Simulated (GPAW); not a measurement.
**BaF2 (Frankdicksonite): G0W0 with GPAW, start to end**

How does a plane-wave GW calculation on BaF2 (Frankdicksonite) run from the first input to the gap?

Program: GPAW 26.7.0. Level of theory: PBE and many-body steps on it, plane waves. Results are calculated unless marked as measured.

### 1. Set-up

It takes space group Fm-3m (No. 225, cubic). The conventional cell has a = 6.200 Å, b = 6.200 Å, c = 6.200 Å, α = 90.00°, β = 90.00°, γ = 90.00°. Nearest to Ba lie 8 F at 2.68 Å. Nearest to F lie 4 Ba at 2.68 Å. Farther neighbours and most contacts between anions are not listed.

The cell and positions come from the Crystallography Open Database and are kept as given unless a step says otherwise. Spin-orbit coupling is left out unless a step names it.

### 2. Ground state

This step: GPAW 26.7.0; DFT, PBE, plane waves, PAW.

The ground-state density comes first.

Input file run.py:

```python
import json
import numpy as np
from gpaw.mpi import world
from ase import Atoms
from gpaw import GPAW, PW, FermiDirac

atoms = Atoms(['Ba', 'F', 'F'],
    cell=[[0.0000000000, 3.1000500000, 3.1000500000],
      [3.1000500000, 0.0000000000, 3.1000500000],
      [3.1000500000, 3.1000500000, 0.0000000000]],
    scaled_positions=[[0.0000000000, 0.0000000000, 0.0000000000],
      [0.2500000000, 0.2500000000, 0.2500000000],
      [0.7500000000, 0.7500000000, 0.7500000000]],
    pbc=(True, True, True))
calc = GPAW(mode=PW(600),
    xc='PBE',
    kpts={'size': (6, 6, 6), 'gamma': True},
    occupations=FermiDirac(0.001),
    nbands=-7,
    convergence={'density': 1e-6, 'bands': -3},
    maxiter=100,
    txt='gs.txt')
atoms.calc = calc
res = {'energy': atoms.get_potential_energy()}
kpts = calc.get_ibz_k_points()
res['kpts'] = kpts
res['eigenvalues'] = [calc.get_eigenvalues(kpt=k) for k in range(len(kpts))]
res['n_electrons'] = calc.get_number_of_electrons()
calc.write('gs.gpw')

if world.rank == 0:
    with open('result.json', 'w') as f:
        json.dump(res, f, default=lambda x: x.tolist())
```

The run is started by

```sh
mpirun -n 4 gpaw python run.py
```

Numbers of over 12 decimals in the logs are rounded to 6 here.

What it wrote:

```text
__  _  _
 | _ |_)|_||  |
 |__||  | ||/\| - 26.7.0

Input parameters:
  mode=PW(ecut=600.0),
  convergence={'density': 1e-06, 'bands': -3},
  kpts=MonkhorstPack(size=(6, 6, 6), gamma=True),
  maxiter=100,
  nbands=-7,
  occupations=Occupations(name='fermi-dirac', width=0.001, fixmagmom=False),
  xc=XC(name='PBE')
  [... matrices ...]
Diagonalizing LCAO Hamiltonian
Converting LCAO to pw mode

                     F

            F

       Ba

Atoms  # Å, Bohr magnetons
|   | symbol |        x |        y |        z |    initial magnetic moments |
| 0 |     Ba | 0.000000 | 0.000000 | 0.000000 | ( 0.0000,  0.0000,  0.0000) |
| 1 |      F | 1.550025 | 1.550025 | 1.550025 | ( 0.0000,  0.0000,  0.0000) |
| 2 |      F | 4.650075 | 4.650075 | 4.650075 | ( 0.0000,  0.0000,  0.0000) |

Unit cell  # Å
| periodic |        x |        y |        z |  lengths |    angles |
|      yes | 0.000000 | 3.100050 | 3.100050 | 4.384133 | 60.000000 |
|      yes | 3.100050 | 0.000000 | 3.100050 | 4.384133 | 60.000000 |
|      yes | 3.100050 | 3.100050 | 0.000000 | 4.384133 | 60.000000 |

Number of symmetries: 48
Symmetry operations  # r_c * U_cc + t_c -> r_c
|    | kind |            matrix            |
|  0 |  σ   |  1, 0, 0,  1, 0,-1,  1,-1, 0 |
|  1 |  C2  |  1, 0, 0,  1,-1, 0,  1, 0,-1 |
|  2 |  E   |  1, 0, 0,  0, 1, 0,  0, 0, 1 |
|  3 |  σ   |  1, 0, 0,  0, 0, 1,  0, 1, 0 |
|  4 |  C4  |  1, 0,-1,  1, 0, 0,  1,-1, 0 |
|  5 |  S6  |  1, 0,-1,  1,-1, 0,  1, 0, 0 |
|  6 |  σ   |  1, 0,-1,  0, 1,-1,  0, 0,-1 |
|  7 |  C3  |  1, 0,-1,  0, 0,-1,  0, 1,-1 |
|  8 |  S6  |  1,-1, 0,  1, 0, 0,  1, 0,-1 |
|  9 |  C4  |  1,-1, 0,  1, 0,-1,  1, 0, 0 |
| 10 |  C3  |  1,-1, 0,  0,-1, 1,  0,-1, 0 |
| 11 |  σ   |  1,-1, 0,  0,-1, 0,  0,-1, 1 |
| 12 |  σ   |  0, 1, 0,  1, 0, 0,  0, 0, 1 |
| 13 |  C4  |  0, 1, 0,  0, 1,-1, -1, 1, 0 |
| 14 |  C3  |  0, 1, 0,  0, 0, 1,  1, 0, 0 |
| 15 |  S6  |  0, 1, 0, -1, 1, 0,  0, 1,-1 |
| 16 |  C2  |  0, 1,-1,  1, 0,-1,  0, 0,-1 |
| 17 |  σ   |  0, 1,-1,  0, 1, 0, -1, 1, 0 |
| 18 |  S4  |  0, 1,-1,  0, 0,-1,  1, 0,-1 |
| 19 |  C4  |  0, 1,-1, -1, 1, 0,  0, 1, 0 |
| 20 |  C3  |  0, 0, 1,  1, 0, 0,  0, 1, 0 |
| 21 |  σ   |  0, 0, 1,  0, 1, 0,  1, 0, 0 |
| 22 |  S6  |  0, 0, 1,  0,-1, 1, -1, 0, 1 |
| 23 |  C4  |  0, 0, 1, -1, 0, 1,  0,-1, 1 |
| 24 |  S4  |  0, 0,-1,  1, 0,-1,  0, 1,-1 |
| 25 |  C3  |  0, 0,-1,  0, 1,-1,  1, 0,-1 |
| 26 |  C2  |  0, 0,-1,  0,-1, 0, -1, 0, 0 |
| 27 |  S6  |  0, 0,-1, -1, 0, 0,  0,-1, 0 |
| 28 |  S4  |  0,-1, 1,  1,-1, 0,  0,-1, 0 |
| 29 |  C4  |  0,-1, 1,  0, 0, 1, -1, 0, 1 |
| 30 |  C2  |  0,-1, 1,  0,-1, 0,  1,-1, 0 |
| 31 |  σ   |  0,-1, 1, -1, 0, 1,  0, 0, 1 |
| 32 |  C3  |  0,-1, 0,  1,-1, 0,  0,-1, 1 |
| 33 |  S6  |  0,-1, 0,  0, 0,-1, -1, 0, 0 |
| 34 |  S4  |  0,-1, 0,  0,-1, 1,  1,-1, 0 |
| 35 |  C2  |  0,-1, 0, -1, 0, 0,  0, 0,-1 |
| 36 |  C2  | -1, 1, 0,  0, 1, 0,  0, 1,-1 |
| 37 |  S6  | -1, 1, 0,  0, 1,-1,  0, 1, 0 |
| 38 |  S4  | -1, 1, 0, -1, 0, 1, -1, 0, 0 |
| 39 |  C3  | -1, 1, 0, -1, 0, 0, -1, 0, 1 |
| 40 |  S6  | -1, 0, 1,  0, 0, 1,  0,-1, 1 |
| 41 |  C2  | -1, 0, 1,  0,-1, 1,  0, 0, 1 |
| 42 |  C3  | -1, 0, 1, -1, 1, 0, -1, 0, 0 |
| 43 |  S4  | -1, 0, 1, -1, 0, 0, -1, 1, 0 |
| 44 |  C2  | -1, 0, 0,  0, 0,-1,  0,-1, 0 |
| 45 |  i   | -1, 0, 0,  0,-1, 0,  0, 0,-1 |
| 46 |  σ   | -1, 0, 0, -1, 1, 0, -1, 0, 1 |
| 47 |  C2  | -1, 0, 0, -1, 0, 1, -1, 1, 0 |

BZ-sampling:
  Number of BZ points: 216
  Number of IBZ points: 16

  Monkhorst-Pack size: [6, 6, 6]
  Monkhorst-Pack shift: [0.083333, 0.083333, 0.083333]

K-points  # in reciprocal-cell coordinates
|     |                                coordinates |     weight |
|   0 | (  0.00000000,   0.00000000,   0.00000000) | 0.00462963 |
|   1 | (  0.16666667,   0.16666667,   0.00000000) | 0.02777778 |
|   2 | (  0.16666667,   0.16666667,   0.16666667) | 0.03703704 |
|   3 | (  0.33333333,   0.16666667,   0.16666667) | 0.05555556 |
|   4 | (  0.33333333,   0.33333333,  -0.33333333) | 0.05555556 |
|   5 | (  0.33333333,   0.33333333,   0.00000000) | 0.02777778 |
|   6 | (  0.33333333,   0.33333333,   0.16666667) | 0.11111111 |
|   7 | (  0.33333333,   0.33333333,   0.33333333) | 0.03703704 |
|   8 | (  0.50000000,   0.33333333,  -0.33333333) | 0.11111111 |
|   9 | (  0.50000000,   0.33333333,  -0.16666667) | 0.05555556 |
| ... |                                            |            |
|  15 | (  0.50000000,   0.50000000,   0.50000000) | 0.01851852 |

Plane wave coefficients: 2012
Cutoff: 600.0 eV

Spin-components: 1 (collinear spins)
Bands:           19
Projectors:      16
Spin-degeneracy: 2
Datatype:        complex128

  Storage: CPU
  Wave functions: 9_674_496 bytes (2_418_624 per core)
  Projectors: 11_711_232 bytes (2_927_808 per core)
  [... matrices ...]
Parallelization:
  kpt:    4
  domain: 1
  band:   1

Density:
  Valence electrons: 24.0
  Components: 1
  Grid points: [25 25 25]
  Charge: 0.0  # |e|

Potential:
  Grid points: [25 25 25]

species:
  Ba:
    name:    Barium
    Z:       56.0
    valence: 10
    core:    46
    charge:  0.0  # [|e|]
    compensation charges:
      type: gauss
      rc: 0.37  # [Å]
      lmax: 2
    cutoffs:
      filter: 2.06  # [Å]
      core: 2.33  # [Å]
    projectors
    | kind |    occ | energy [eV] | rcut [Å] |
    |   5s |  2.000 |     -33.644 |    1.164 |
    |   6s |  2.000 |      -3.229 |    1.164 |
    |   5p |  6.000 |     -18.744 |    1.164 |
    |    p |        |       0.000 |    1.164 |
    |    d |        |       0.000 |    1.164 |
    |    d |        |      27.211 |    1.164 |

    Using partial waves for Ba as LCAO basis

  F:
    name:    Fluorine
    Z:       9.0
    valence: 7
    core:    2
    charge:  0.0  # [|e|]
    compensation charges:
      type: gauss
      rc: 0.20  # [Å]
      lmax: 2
    cutoffs:
      filter: 1.14  # [Å]
      core: 0.74  # [Å]
    projectors
    | kind |    occ | energy [eV] | rcut [Å] |
    |   2s |  2.000 |     -29.898 |    0.635 |
    |   2p |  5.000 |     -11.110 |    0.635 |
    |    s |        |      -2.687 |    0.635 |
    |    p |        |      16.102 |    0.635 |
    |    d |        |       0.000 |    0.635 |

    Using partial waves for F as LCAO basis

Reference energy: -226706.004082  # eV

eigensolver:
  PPCG
  Converge bands: -3
  niter=2

density mixing:
  MSR1-Mixer
  Pratt-step length: 0.05
  Maximum mixing coefficient: 0.75
  Old densities: 10
  SVD Regularization: 0.005
  Good broyden scale: 1.0
  Trust region scale: 1.0
  Backstep threshold: 4.0
  History deletion threshold: 6.0
  Fourier metric: weight=20.0, sigma=0.015

occupation numbers:
  Fermi-Dirac:
    width: 0.0010  # eV

poisson solver:
  ecut: 4800.0  # eV

xc functional:
  name: PBE with 2 nearest neighbor stencil

Initialization done in: 1.335 s

convergence criteria:
- Maximum integral of absolute [dens]ity change: 1e-06 electrons / valence electron
- Maximum [total energy] change in last 3 cyles: 0.0005 eV / valence electron
- Maximum integral of absolute [eigenst]ate change: 4e-08 eV^2 / valence electron
maximum number of iterations: 100

SCF iterations
|iter     |     time |      energy | eigst |  dens |
|iter:   1|  |  -17.828784 | +1.96 |       |
|iter:   2|  |  -17.586525 | +0.49 | -1.11 |
|iter:   3|  |  -16.920209 | -0.05 | -1.16 |
|iter:   4|  |  -16.939365 | -1.50 | -1.53 |
|iter:   5|  |  -16.960306 | -2.26 | -1.79 |
|iter:   6|  |  -16.960569 | -3.89 | -2.74 |
|iter:   7|  |  -16.960624c| -4.92 | -3.14 |
|iter:   8|  |  -16.960624c| -5.93 | -3.89 |
|iter:   9|  |  -16.960625c| -7.16 | -4.81 |
|iter:  10|  |  -16.960625c| -8.13c| -5.31 |
|iter:  11|  |  -16.960625c| -8.66c| -6.63c|

Converged in 11 steps
SCF loop duration: 2.397 s (0.218 s/step)
Energy contributions relative to reference atoms: (reference = -226706.004082)
  [... matrices ...]
Energy contributions:
  Kinetic:          22.597416
  Coulomb:         -21.498179
  Zero:              0.382235
  External:          0.000000
  Xc:              -18.442096
  Entropy:          -0.000000
  Spinorbit:         0.000000
  ----------------------------
  Free energy:     -16.960625
  Extrapolated:    -16.960625

dipole moment: (-37.506738, -37.506738, -37.506738)  # |e|*Ang

Fermi level: 4.035
Eigenvalues  # (at kpt = [0.000, 0.000, 0.000])
| band index |      eig [eV] | occ [0-2] |
|          0 |       -21.200 |     2.000 |
|        ... |               |           |
|          4 |        -6.062 |     2.000 |
|          5 |        -6.062 |     2.000 |
|          6 |         0.356 |     2.000 |
|          7 |         0.356 |     2.000 |
|          8 |         0.356 |     2.000 |
|          9 |         1.764 |     2.000 |
|         10 |         1.765 |     2.000 |
|         11 |         1.765 |     2.000 |
|         12 |         8.630 |     0.000 |
|         13 |        11.054 |     0.000 |
|         14 |        11.054 |     0.000 |
|         15 |        13.264 |     0.000 |
|         16 |        13.264 |     0.000 |
|         17 |        13.264 |     0.000 |
|         18 |        17.177 |     0.000 |

Gap: 6.797 eV
Transition (v -> c):
  (s=0, k=3, n=11, [0.33, 0.17, 0.17]) -> (s=0, k=0, n=12, [0.00, 0.00, 0.00])
Direct/indirect transitions are different
Direct gap: 6.865 eV
Transition at: (s=0, k=0, n=11, [0.00, 0.00, 0.00])
# Writing to gs.gpw (mode='')
  [... matrices ...]
```

The job ended after 5.5 s (4 MPI ranks of Intel Xeon Platinum 8488C (Sapphire Rapids), shared host; peak memory 0.69 GiB; 21 s of CPU time).

Numbers from this step:

```
total energy               : -16.96 eV
gap                        : 6.797 eV
k of the valence top       : 0.3333, 0.1667, 0.1667
k of the conduction bottom : 0, 0, 0
least direct gap           : 6.865 eV
```

The gap is indirect, with the least direct gap 0.07 eV higher.

### 3. Empty states on the mesh, 4×4×4 mesh, 713 bands

The sums over transitions need many empty states on a uniform mesh; this step solves for them.

Input file run.py:

```python
import json
import numpy as np
from gpaw.mpi import world
from gpaw import GPAW

calc = GPAW('gs.gpw').fixed_density(kpts={'size': (4, 4, 4), 'gamma': True},
    parallel={'domain': 1, 'band': 1},
    txt='nscf.txt')
calc.diagonalize_full_hamiltonian(nbands=713)
calc.write('full.gpw', mode='all')
res = {}
kpts = calc.get_ibz_k_points()
res['kpts'] = kpts
res['eigenvalues'] = [calc.get_eigenvalues(kpt=k) for k in range(len(kpts))]
res['n_electrons'] = calc.get_number_of_electrons()

if world.rank == 0:
    with open('result.json', 'w') as f:
        json.dump(res, f, default=lambda x: x.tolist())
```

The run is started by

```sh
mpirun -n 4 gpaw python run.py
```

What it wrote:

```text
Diagonalizing LCAO Hamiltonian
Converting LCAO to pw mode
convergence criteria:
- Maximum integral of absolute [eigenst]ate change: 4e-08 eV^2 / valence electron
maximum number of iterations: 100

SCF iterations
|iter     |     time |      energy | eigst |  dens |
|iter:   1|  |             | +2.12 |       |
|iter:   2|  |             | +0.83 |       |
|iter:   3|  |             | +0.07 |       |
[...]
|iter:   9|  |             | -6.14 |       |
|iter:  10|  |             | -7.05 |       |
|iter:  11|  |             | -7.97c|       |
SCF steps: 11
  __  _  _
 | _ |_)|_||  |
 |__||  | ||/\| - 26.7.0

Input parameters:
  mode=PW(ecut=600.0),
  convergence={'density': 1e-06, 'bands': -3},
  gpts=array([25, 25, 25]),
  kpts=MonkhorstPack(size=(4, 4, 4), gamma=True),
  maxiter=100,
  nbands=19,
  occupations=Occupations(name='fermi-dirac', width=0.001, fixmagmom=False),
  parallel={'domain': 1, 'band': 1},
  xc=XC(name='PBE')
Matrix size: 1996x1996
# Writing to full.gpw (mode='all')
  [... matrices ...]

timing:  # [seconds]
  Total: 13.323  # ━━━━━━━━━━━━━━━━━━━━━━━━━━━━━━━━━━━━━━━━━━━━━━━━━━━━━━━━━━
```

It took 17 s on 4 MPI ranks; peak memory 2.1 GiB; 68 s of CPU time.

This step gave:

```yaml
gap: 6.783 eV
k_of_the_valence_top: 0.5, 0.25, 0.25
k_of_the_conduction_bottom: 0, 0, 0
least_direct_gap: 6.865 eV
k_points_computed: 8
lowest_point_of_the_top_converged_band_above_the_valence_top: 291.5863 eV
```

On this mesh the gap is 6.783 eV.

### 4. Screening and self-energy, 4×4×4 mesh, 326 bands, screening to 180 eV

G0W0 replaces the xc potential by the self-energy, built once from these orbitals. Only a window of levels is corrected, while the sums run over the empty bands that the input names.

This step: G0W0 on PBE, plane waves, PAW.

Input file run.py:

```python
import json
import numpy as np
from gpaw.mpi import world
from gpaw.response.g0w0 import G0W0

gw = G0W0('full.gpw',
    filename='gw',
    kpts=[0, 4],
    bands=(10, 14),
    ecut=180,
    nbands=326,
    integrate_gamma='WS',
    ppa=True)
gw.calculate()
res = {mode: {k: v for k, v in r.items() if k != 'sigma_eskwn'}
       for mode, r in gw.all_results.items()}

if world.rank == 0:
    with open('result.json', 'w') as f:
        json.dump(res, f, default=lambda x: x.tolist())
```

The run is started by

```sh
mpirun -n 4 gpaw python run.py
```

What it wrote:

```text
Using integrator: PointIntegrator
FrequencyGridDescriptor(from 0.000+0.000j to 0.000+27.211j eV, 2 points)
Nonperiodic BCs:  [False False False]
Using integrator: PointIntegrator
FrequencyGridDescriptor(from 0.000+0.000j to 0.000+27.211j eV, 2 points)
Nonperiodic BCs:  [False False False]
  ___  _ _ _
 |   || | | |
 | | || | | |
 |__ ||_____|
 |___|

BZ k-points: Symmetries present (total): 48

  [... matrices ...]
64 k-points: 4 x 4 x 4 Monkhorst-Pack grid + [1/8,1/8,1/8]
8 k-points in the irreducible part of the Brillouin zone
       k-points in crystal coordinates                weights
   0:     0.00000000    0.00000000    0.00000000          1/64
   1:     0.25000000    0.25000000    0.00000000          6/64
   2:     0.25000000    0.25000000    0.25000000          8/64
   3:     0.50000000    0.25000000   -0.25000000          6/64
   4:     0.50000000    0.25000000    0.25000000         12/64
   5:     0.50000000    0.50000000    0.00000000          3/64
   6:     0.50000000    0.50000000    0.25000000         24/64
   7:     0.50000000    0.50000000    0.50000000          4/64

Distributing spins, k-points and bands (1 x 2 x 4) over 4 processes
Number of blocks: 1

Quasi particle states:
k-points (IBZ indices): [0, 4]
Band range: (10, 14)
  [... matrices ...]
Computational parameters:
Plane wave cut-off: 180 eV
Number of bands: 326
Coulomb cutoff: None
Broadening: 0.1 eV

fxc modes: GW
Kernel: RPA
Using Godby-Needs plasmon-pole approximation:
  Fitting energy: i*E0, E0 = 1.000 Hartree
Summing all q:

Calculating screened Coulomb potential
No Coulomb truncation
FrequencyGridDescriptor(from 0.000+0.000j to 0.000+27.211j eV, 2 points)
Removing empty qpoint cache files...

Calculating chi0 body with:
    Ground state adapter containing:
    Number of spins: 1
    Number of kpoints: 64
    Number of irreducible kpoints: 8
    Number of completely occupied states: 12
    Number of partially occupied states: 12
    Occupied states memory: 2.861023 M / cpu

    Linear response parametrization:
    q_c: [0.0, 0.0, 0.0]
    Number of frequency points: 2
    Planewave cutoff: 180.0
    Number of bands: 326
    Number of planewaves: 331
    Broadening (eta): 1e-06
    comm.size: 4
    kncomm.size: 4
    blockcomm.size: 1

    Memory estimate of potentially large arrays:
        chi0_wGG: 3.343536 M / cpu
Integrating chi0 body.

Symmetries of q_c:
    Direct symmetries (Uq -> q): 48
    Indirect symmetries (TUq -> q): 0
In total 48 allowed symmetries.

  [... matrices ...]
8 groups of equivalent kpoints. 87.5% reduction.

Integral kind: response function
Integrating chi0 head and wings.

Symmetries of q_c:
    Direct symmetries (Uq -> q): 48
    Indirect symmetries (TUq -> q): 0
In total 48 allowed symmetries.

  [... matrices ...]
8 groups of equivalent kpoints. 87.5% reduction.

Integral kind: response function wings

Calculating chi0 body with:
    Ground state adapter containing:
    Number of spins: 1
    Number of kpoints: 64
    Number of irreducible kpoints: 8
    Number of completely occupied states: 12
    Number of partially occupied states: 12
    Occupied states memory: 2.861023 M / cpu

[... the further q-points ...]

Results:
f:      Occupation numbers
eps:     KS-eigenvalues [eV]
vxc:     KS vxc [eV]
exx:     Exact exchange [eV]
sigma:   Self-energies [eV]
dsigma:  Self-energy derivatives
Z:       Renormalization factors
qp:      QP-energies [eV]

k-point 0 (0): (0.000, 0.000, 0.000)                GW
band       f     eps     vxc     exx   sigma  dsigma       Z      qp
                                                                   GW
  10   1.000   1.765 -23.265 -30.716   4.940  -0.264   0.791  -0.221
  11   1.000   1.765 -23.265 -30.716   4.940  -0.264   0.791  -0.221
  12   0.000   8.630  -8.654  -4.777  -3.077  -0.122   0.891   9.343
  13   0.000  11.054 -11.564  -6.287  -3.552  -0.139   0.878  12.568

k-point 1 (4): (0.500, 0.250, 0.250)                GW
band       f     eps     vxc     exx   sigma  dsigma       Z      qp
                                                                   GW
  10   1.000   1.521 -22.599 -29.894   4.727  -0.260   0.794  -0.517
  11   1.000   1.847 -23.589 -30.969   4.907  -0.263   0.792  -0.110
  12   0.000  10.046  -9.883  -5.646  -3.079  -0.134   0.882  11.067
  13   0.000  11.043 -12.045  -6.929  -3.384  -0.144   0.874  12.557
```

Wall time 3.2 min (4 MPI ranks); peak memory 1.7 GiB.

This step gave:

```
G0W0 gap on the points computed              : 9.452 eV
least direct G0W0 gap on the computed points : 9.564 eV
Z at the valence top                         : 0.7916
Z at the conduction bottom                   : 0.8910
starting gap on the mesh                     : 6.783 eV
k of the valence top                         : 0.5, 0.25, 0.25
k of the conduction bottom                   : 0, 0, 0
```

The gap on the mesh goes from 6.78 eV to 9.45 eV, a correction of +2.67 eV.

Limits: finite bands, cutoff and mesh; no spin-orbit coupling. v1 is the top filled band, c1 the lowest empty one. Levels before and after the correction, in eV, zero at the valence-band top of each column:

```csv
,conduction bottom,valence top
Kohn-Sham,6.78,0.00
G0W0,9.45,0.00
```

```csv
,level,energy (eV)
Kohn-Sham,Γ v2-v1,-0.082
Kohn-Sham,Γ c1,6.783
Kohn-Sham,Γ c2,9.207
Kohn-Sham,(0.5 0.25 0.25) v2,-0.326
Kohn-Sham,(0.5 0.25 0.25) v1,0.000
Kohn-Sham,(0.5 0.25 0.25) c1,8.199
Kohn-Sham,(0.5 0.25 0.25) c2,9.196
G0W0,Γ v2-v1,-0.111
G0W0,Γ c1,9.453
G0W0,Γ c2,12.678
G0W0,(0.5 0.25 0.25) v2,-0.407
G0W0,(0.5 0.25 0.25) v1,0.000
G0W0,(0.5 0.25 0.25) c1,11.177
G0W0,(0.5 0.25 0.25) c2,12.667
```

### 5. Where the time went

Times are wall times on 4 MPI ranks of Intel Xeon Platinum 8488C (Sapphire Rapids), shared host, good to a factor of about two.

```csv
step,time,share,memory (GiB)
ground state,5.5 s,3 %,0.69
empty states on the mesh,17 s,8 %,2.1
screening and self-energy,3.2 min,89 %,1.7
```

### 6. Summary of results

| Quantity | Value |
| --- | --- |
| PBE gap | 6.80 eV, indirect |
| G0W0 gap on the mesh | 9.45 eV |
| GW settings | 4×4×4 mesh, 326 bands, screening to 180 eV, Godby-Needs plasmon pole |
| known limits | not at the basis limit; no spin-orbit coupling |

**Reading.** G0W0 moves the gap on the mesh from 6.78 eV to 9.45 eV (+2.67 eV), with Z of 0.79 and 0.89 at the edges. Only 2 of the mesh's irreducible points were corrected, so a valley elsewhere could overtake. The dearest step here is «screening and self-energy». Bands and cutoff are finite, so the gap is not at the basis limit. The miss can reach some tenths of an eV and take either sign; the mesh is an error of its own. These stock PAW sets were not made for GW. In the G0W0 run levels were corrected at 2 k points alone, so a gap called «on the mesh» is the least over those, and an edge elsewhere would be missed. The many-body steps are scalar-relativistic: spin-orbit coupling is not in them.

[Paths, hosts, dates, memory and timing lines, banners, echoed tables and standing remarks are left out of the program output.]

[Logs are printed without paths, hosts, clocks, repeated set-up lines and the standing remarks that a program may print on its own settings, such as how far it seeks lower states.]

[Runs of the session that timed out or met a known fault of the program may be left out.]

[Hosts, paths, dates, database ids (printed as entryN), source tags and the programs' standing remarks are cut or masked in the printed files.]
